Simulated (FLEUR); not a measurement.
# DyB2C2: parallel and opposed starts, part 3 of 3

Aim: find out whether DyB2C2 carries moments, and which collinear order costs least.

FLEUR MaX-R8.1; PBE with U = 6 eV on Dy f; all-electron FLAPW, Dirac cores, scalar-relativistic bands.

So far. Step 2 (Order 1, typed as ferro ++): After 31 cycles the largest moment stands at 5.07 μB. Step 3 (Run 2 (antiferro +-)): It lies 6.22 meV a seeded atom under the first start, and its largest moment is 5.09 μB against 5.07 μB.

## (5) Spin–orbit coupling, moments along [001]

Level of this step: PBE with U = 6 eV on Dy f; all-electron FLAPW, Dirac cores, scalar-relativistic bands with spin-orbit coupling (FLEUR).

Spin–orbit coupling ties the spins to the lattice and lets orbital moments form.

A new self-consistent run of the start antiferro +-, with the moments along z. Here n_mmp_mat seeds f states of whole m by Hund's three rules.

File inp.xml:

```
<?xml version="1.0" encoding="UTF-8" standalone="no"?>
<fleurInput fleurInputVersion="0.39">
   <comment>
      DyB2C2
   </comment>
   <calculationSetup>
      <cutoffs Kmax="4.29" Gmax="12.9" GmaxXC="12.9" numbands="268"/>
      <scfLoop itmax="120" minDistance="0.0001" maxIterBroyd="15" imix="Anderson" alpha="0.05" precondParam="0.0" spinf="2.0" sdNocoIR="T"/>
      <coreElectrons ctail="T" frcor="F" kcrel="0" coretail_lmax="0"/>
      <xcFunctional name="pbe" relativisticCorrections="F"/>
      <magnetism jspins="2"/>
      <soc l_soc="T" theta="0.0" phi="0.0" spav="F"/>
      <expertModes spex="0" secvar="F"/>
      <geometryOptimization l_f="F" forcealpha="1.0" forcemix="BFGS" epsdisp="0.00001" epsforce="0.00001"/>
      <ldaU l_linMix="F" mixParam="0.05" spinf="1.0"/>
   </calculationSetup>
   <cell>
      <bzIntegration valenceElectrons="68.0" mode="hist" fermiSmearingEnergy="0.0055124">
         <kPointListSelection listName="default-1"/>
         <xi:include xmlns:xi="http://www.w3.org/2001/XInclude" href="kpts.xml"> </xi:include>
      </bzIntegration>
      <xi:include xmlns:xi="http://www.w3.org/2001/XInclude" href="sym.xml"> </xi:include>
      <bulkLattice scale="1.0">
         <bravaisMatrix>
            <row-1>   10.0949169576131990     0.0000000000000000     0.0000000000000000</row-1>
            <row-2>    0.0000000000000000    10.0949169576131990     0.0000000000000000</row-2>
            <row-3>    0.0000000000000000     0.0000000000000000     6.6934099333331991</row-3>
         </bravaisMatrix>
      </bulkLattice>
   </cell>
   <atomSpecies>
      <species name="Dysprosium5.002" element="Dy" atomicNumber="66">
         <mtSphere radius="2.8" gridPoints="925" logIncrement="0.014"/>
         <atomicCutoffs lmax="10" lnonsphr="8"/>
         <electronConfig flipSpins="F">
            <coreConfig>(1s1/2) (2s1/2) (2p1/2) (2p3/2) (3s1/2) (3p1/2) (3p3/2) (4s1/2) (3d3/2) (3d5/2) (4p1/2) (4p3/2) (4d3/2) (4d5/2)</coreConfig>
            <valenceConfig>(5s1/2) (5p1/2) (5p3/2) (6s1/2) (4f5/2) (4f7/2)</valenceConfig>
            <stateOccupation state="(4f5/2)" spinUp="3.0" spinDown="1.2857142857143"/>
            <stateOccupation state="(4f7/2)" spinUp="4.0" spinDown="1.7142857142857"/>
         </electronConfig>
         <energyParameters s="6" p="6" d="5" f="4"/>
         <ldaU l="3" U="6.0" J="0.0" l_amf="F"/>
         <lo type="SCLO" l="0" n="5" eDeriv="0"/>
         <lo type="SCLO" l="1" n="5" eDeriv="0"/>
      </species>
      <species name="Dysprosium-5.002" element="Dy" atomicNumber="66">
         <mtSphere radius="2.8" gridPoints="925" logIncrement="0.014"/>
         <atomicCutoffs lmax="10" lnonsphr="8"/>
         <electronConfig flipSpins="F">
            <coreConfig>(1s1/2) (2s1/2) (2p1/2) (2p3/2) (3s1/2) (3p1/2) (3p3/2) (4s1/2) (3d3/2) (3d5/2) (4p1/2) (4p3/2) (4d3/2) (4d5/2)</coreConfig>
            <valenceConfig>(5s1/2) (5p1/2) (5p3/2) (6s1/2) (4f5/2) (4f7/2)</valenceConfig>
            <stateOccupation state="(4f5/2)" spinUp="1.2857142857143" spinDown="3.0"/>
            <stateOccupation state="(4f7/2)" spinUp="1.7142857142857" spinDown="4.0"/>
         </electronConfig>
         <energyParameters s="6" p="6" d="5" f="4"/>
         <ldaU l="3" U="6.0" J="0.0" l_amf="F"/>
         <lo type="SCLO" l="0" n="5" eDeriv="0"/>
         <lo type="SCLO" l="1" n="5" eDeriv="0"/>
      </species>
      <species name="Boron (B)" element="B" atomicNumber="5">
         <mtSphere radius="1.4" gridPoints="463" logIncrement="0.022"/>
         <atomicCutoffs lmax="6" lnonsphr="4"/>
         <electronConfig flipSpins="F">
            <coreConfig>(1s1/2)</coreConfig>
            <valenceConfig>(2s1/2) (2p1/2) (2p3/2)</valenceConfig>
            <stateOccupation state="(2p1/2)" spinUp="0.166667" spinDown="0.166667"/>
            <stateOccupation state="(2p3/2)" spinUp="0.333333" spinDown="0.333333"/>
         </electronConfig>
         <energyParameters s="2" p="2" d="3" f="4"/>
      </species>
      <species name="Carbon (C)" element="C" atomicNumber="6">
         <mtSphere radius="1.4" gridPoints="463" logIncrement="0.022"/>
         <atomicCutoffs lmax="6" lnonsphr="4"/>
         <electronConfig flipSpins="F">
            <coreConfig>(1s1/2)</coreConfig>
            <valenceConfig>(2s1/2) (2p1/2) (2p3/2)</valenceConfig>
            <stateOccupation state="(2p1/2)" spinUp="0.333333" spinDown="0.333333"/>
            <stateOccupation state="(2p3/2)" spinUp="0.666667" spinDown="0.666667"/>
         </electronConfig>
         <energyParameters s="2" p="2" d="3" f="4"/>
      </species>
   </atomSpecies>
   <atomGroups>
      <atomGroup species="Dysprosium5.002">
         <relPos label="                   1">.0000000000 .0000000000 .0000000000</relPos>
         <force calculate="T" relaxXYZ="TTT"/>
      </atomGroup>
      <atomGroup species="Dysprosium-5.002">
         <relPos label="                   2">1.000/2.000 1.000/2.000 .0000000000</relPos>
         <force calculate="T" relaxXYZ="TTT"/>
      </atomGroup>
      <atomGroup species="Boron (B)">
         <relPos label="                   3">.3640000000 -.1360000000 1.000/2.000</relPos>
         <relPos label="                   4">.1360000000 .3640000000 1.000/2.000</relPos>
         <relPos label="                   5">-.3640000000 .1360000000 1.000/2.000</relPos>
         <relPos label="                   6">-.1360000000 -.3640000000 1.000/2.000</relPos>
         <force calculate="T" relaxXYZ="TTT"/>
      </atomGroup>
      <atomGroup species="Carbon (C)">
         <relPos label="                   7">.1630000000 -.3370000000 1.000/2.000</relPos>
         <relPos label="                   8">.3370000000 .1630000000 1.000/2.000</relPos>
         <relPos label="                   9">-.1630000000 .3370000000 1.000/2.000</relPos>
         <relPos label="                  10">-.3370000000 -.1630000000 1.000/2.000</relPos>
         <force calculate="T" relaxXYZ="TTT"/>
      </atomGroup>
   </atomGroups>
   <output dos="F" band="F" slice="F">
      <bandDOS minEnergy="-.5*Htr" maxEnergy="0.5*Htr" sigma="0.015" storeEVData="T"/>
      <plotting iplot="0" polar="F">
         <plot TwoD="T" vec1="  1.0  0.0  0.0" vec2="  0.0  1.0  0.0" vec3="  0.0  0.0  1.0" zero="  0.0  0.0  0.0" file="plot"/>
      </plotting>
      <moessbauerParams electricFieldGradient="F" isomerShift="F" coreHyperfine="F" valenceHyperfine="F"/>
   </output>
</fleurInput>
```

File crystal.txt:

```
DyB2C2
&input film=F cartesian=F /
5.34200000000  0.00000000000  0.00000000000
0.00000000000  5.34200000000  0.00000000000
0.00000000000  0.00000000000  3.54200000000
1.8897261246
1.0 1.0 1.0

10
66 0.00000000000  0.00000000000  0.00000000000 : 5.002
66 0.50000000000  0.50000000000  0.00000000000 : -5.002
5 0.36400000000  0.86400000000  0.50000000000
5 0.13600000000  0.36400000000  0.50000000000
5 0.63600000000  0.13600000000  0.50000000000
5 0.86400000000  0.63600000000  0.50000000000
6 0.16300000000  0.66300000000  0.50000000000
6 0.33700000000  0.16300000000  0.50000000000
6 0.83700000000  0.33700000000  0.50000000000
6 0.66300000000  0.83700000000  0.50000000000

&soc 0.0000000 0.0000000 /
&kpt div1=6 div2=6 div3=10 gamma=T /
```

Launch:

```sh
$ OMP_NUM_THREADS=1 inpgen -f crystal.txt > inpgen.log  # inp.xml is then edited as shown
$ OMP_NUM_THREADS=1 mpirun -n 4 fleur_MPI > fleur.log
```

What it wrote:

```text
[banner, memory and clock lines left out]
Welcome to FLEUR        (www.flapw.de)
      MaX-Release 8.1          (www.max-centre.eu)

 ========== k-point set info ==========
 Selected k-point list: default-1
 k-point list type: mesh
 0 x 0 x 0
 Number of k points: 68

 [... set-up left out ...]
 Iteration:     1   Distance:      73.51517137 me/bohr^3
Nuclear radius smaller than smallest radial mesh point for atom type 3 -- skipping its core isomer shift
 Iteration:     2   Distance:      32.56992593 me/bohr^3
Nuclear radius smaller than smallest radial mesh point for atom type 3 -- skipping its core isomer shift
 Iteration:     3   Distance:      30.14112867 me/bohr^3
Nuclear radius smaller than smallest radial mesh point for atom type 3 -- skipping its core isomer shift
 Iteration:     4   Distance:      22.83629069 me/bohr^3
Nuclear radius smaller than smallest radial mesh point for atom type 3 -- skipping its core isomer shift
 Iteration:     5   Distance:      30.68847254 me/bohr^3
Nuclear radius smaller than smallest radial mesh point for atom type 3 -- skipping its core isomer shift
 Iteration:     6   Distance:      21.63888977 me/bohr^3
Nuclear radius smaller than smallest radial mesh point for atom type 3 -- skipping its core isomer shift
 Iteration:     7   Distance:      24.24045692 me/bohr^3
Nuclear radius smaller than smallest radial mesh point for atom type 3 -- skipping its core isomer shift
 Iteration:     8   Distance:      35.65188800 me/bohr^3
Nuclear radius smaller than smallest radial mesh point for atom type 3 -- skipping its core isomer shift
[... lines left out ...]
 Invalid elements in DFT+U matrix after mixing:
 Reset of history
[... 100 iterations left out ...]
[... lines left out ...]
Nuclear radius smaller than smallest radial mesh point for atom type 3 -- skipping its core isomer shift
 Iteration:   115   Distance:       0.33219776 me/bohr^3
Nuclear radius smaller than smallest radial mesh point for atom type 3 -- skipping its core isomer shift
 Iteration:   116   Distance:       0.26852124 me/bohr^3
Nuclear radius smaller than smallest radial mesh point for atom type 3 -- skipping its core isomer shift
 Iteration:   117   Distance:       0.35284589 me/bohr^3
Nuclear radius smaller than smallest radial mesh point for atom type 3 -- skipping its core isomer shift
 Iteration:   118   Distance:       0.74394760 me/bohr^3
Nuclear radius smaller than smallest radial mesh point for atom type 3 -- skipping its core isomer shift
 Iteration:   119   Distance:       0.81542989 me/bohr^3
Nuclear radius smaller than smallest radial mesh point for atom type 3 -- skipping its core isomer shift
 Iteration:   120   Distance:       1.55363338 me/bohr^3

 ********************************************************************
 Run finished successfully
 Stop message:
   all done
 ********************************************************************

--- out.xml (last complete iteration) ---
<iteration numberForCurrentRun="  120" overallNumber="  120">
         [... left out ...]
         <bandgap value="0.0321228760" units="eV"/>
         <sumValenceSingleParticleEnergies value="-2.0979235824" units="Htr"/>
         <FermiEnergy value="0.4239670319" units="Htr"/>
         [... left out ...]
         <magneticMomentsInMTSpheres units="muBohr">
            <globalMagMoment atomType="1" vec="0.00000   0.00000   5.00984"/>
            <globalMagMoment atomType="2" vec="0.00000   0.00000  -5.00830"/>
            <globalMagMoment atomType="3" vec="0.00000   0.00000   0.00001"/>
            <globalMagMoment atomType="4" vec="0.00000   0.00000   0.00000"/>
         </magneticMomentsInMTSpheres>
         <orbitalMomentsInMTSpheres units="muBohr">
            <globalMagMoment atomType="1" vec="0.00000   0.00000   4.87904"/>
            <globalMagMoment atomType="2" vec="0.00000   0.00000  -4.87854"/>
            <globalMagMoment atomType="3" vec="0.00000   0.00000   0.00000"/>
            <globalMagMoment atomType="4" vec="0.00000   0.00000  -0.00001"/>
         </orbitalMomentsInMTSpheres>
         [... left out ...]
         <totalEnergy value="   -24588.7065839218" units="Htr">
            <sumOfEigenvalues value="   -15061.5897365248">
               <coreElectrons value="-15059.4918129423"/>
               <valenceElectrons value="-2.0979235824"/>
            </sumOfEigenvalues>
         [... left out ...]
            <freeEnergy value="-24588.7130079498"/>
            <extrapolationTo0K value="-24588.7097959358"/>
         </totalEnergy>
         [... left out ...]
         <ldaUDensityMatrixConvergence>
            <distance spin="1" distance="0.047852"/>
            <distance spin="2" distance="0.054746"/>
         </ldaUDensityMatrixConvergence>
         <densityConvergence units="me/bohr^3">
            <chargeDensity spin="1" distance="0.9843250380"/>
            <chargeDensity spin="2" distance="1.1532832918"/>
            <overallChargeDensity distance="1.4778834830"/>
            <spinDensity distance="1.5536333781"/>
         </densityConvergence>
      </iteration>
```

Elapsed: 69 min, on 4 MPI ranks of AMD EPYC 9R45, shared host; peak memory 1.8 GiB.

The run stopped without converging, so none of its numbers is a property of the system.

After 120 cycles the density distance stands at 1.6 me/bohr³, far over its least value of 0.10: the cycles have run away.

## (6) Summary of results

```json
{
 "lowest state found": "antiferromagnetic (typed antiferro +-)",
 "largest site spin moment": "5.09 μB",
 "next finished state": "ferromagnetic, 6.22 meV a seeded atom higher"
}
```

What this shows: The lowest state found is antiferromagnetic, reached from the start antiferro +-, with moments up to 5.09 μB. The next finished state costs 6.2 meV a seeded atom. The self-consistent run with spin–orbit coupling gave no result. Only 2 starts were tried; other patterns of signs, canted and longer-period orders were not. Open f shells have many stationary orbital fillings, so the state need not be the lowest, and spin-only moments miss the orbital part.

[Logs and program files are shortened in this print: banners, set-up blocks, solver, clock and traceback lines can be left out without a mark of their own.]

[Logs are printed without paths, hosts, clocks, repeated set-up lines and the standing remarks that a program may print on its own settings, such as how far it seeks lower states.]

[Hosts, paths, dates, database ids (printed as entryN), source tags and the programs' standing remarks are cut or masked in the printed files.]

[Where a cell is said to come from a database of computed structures, the database is the Materials Project.]
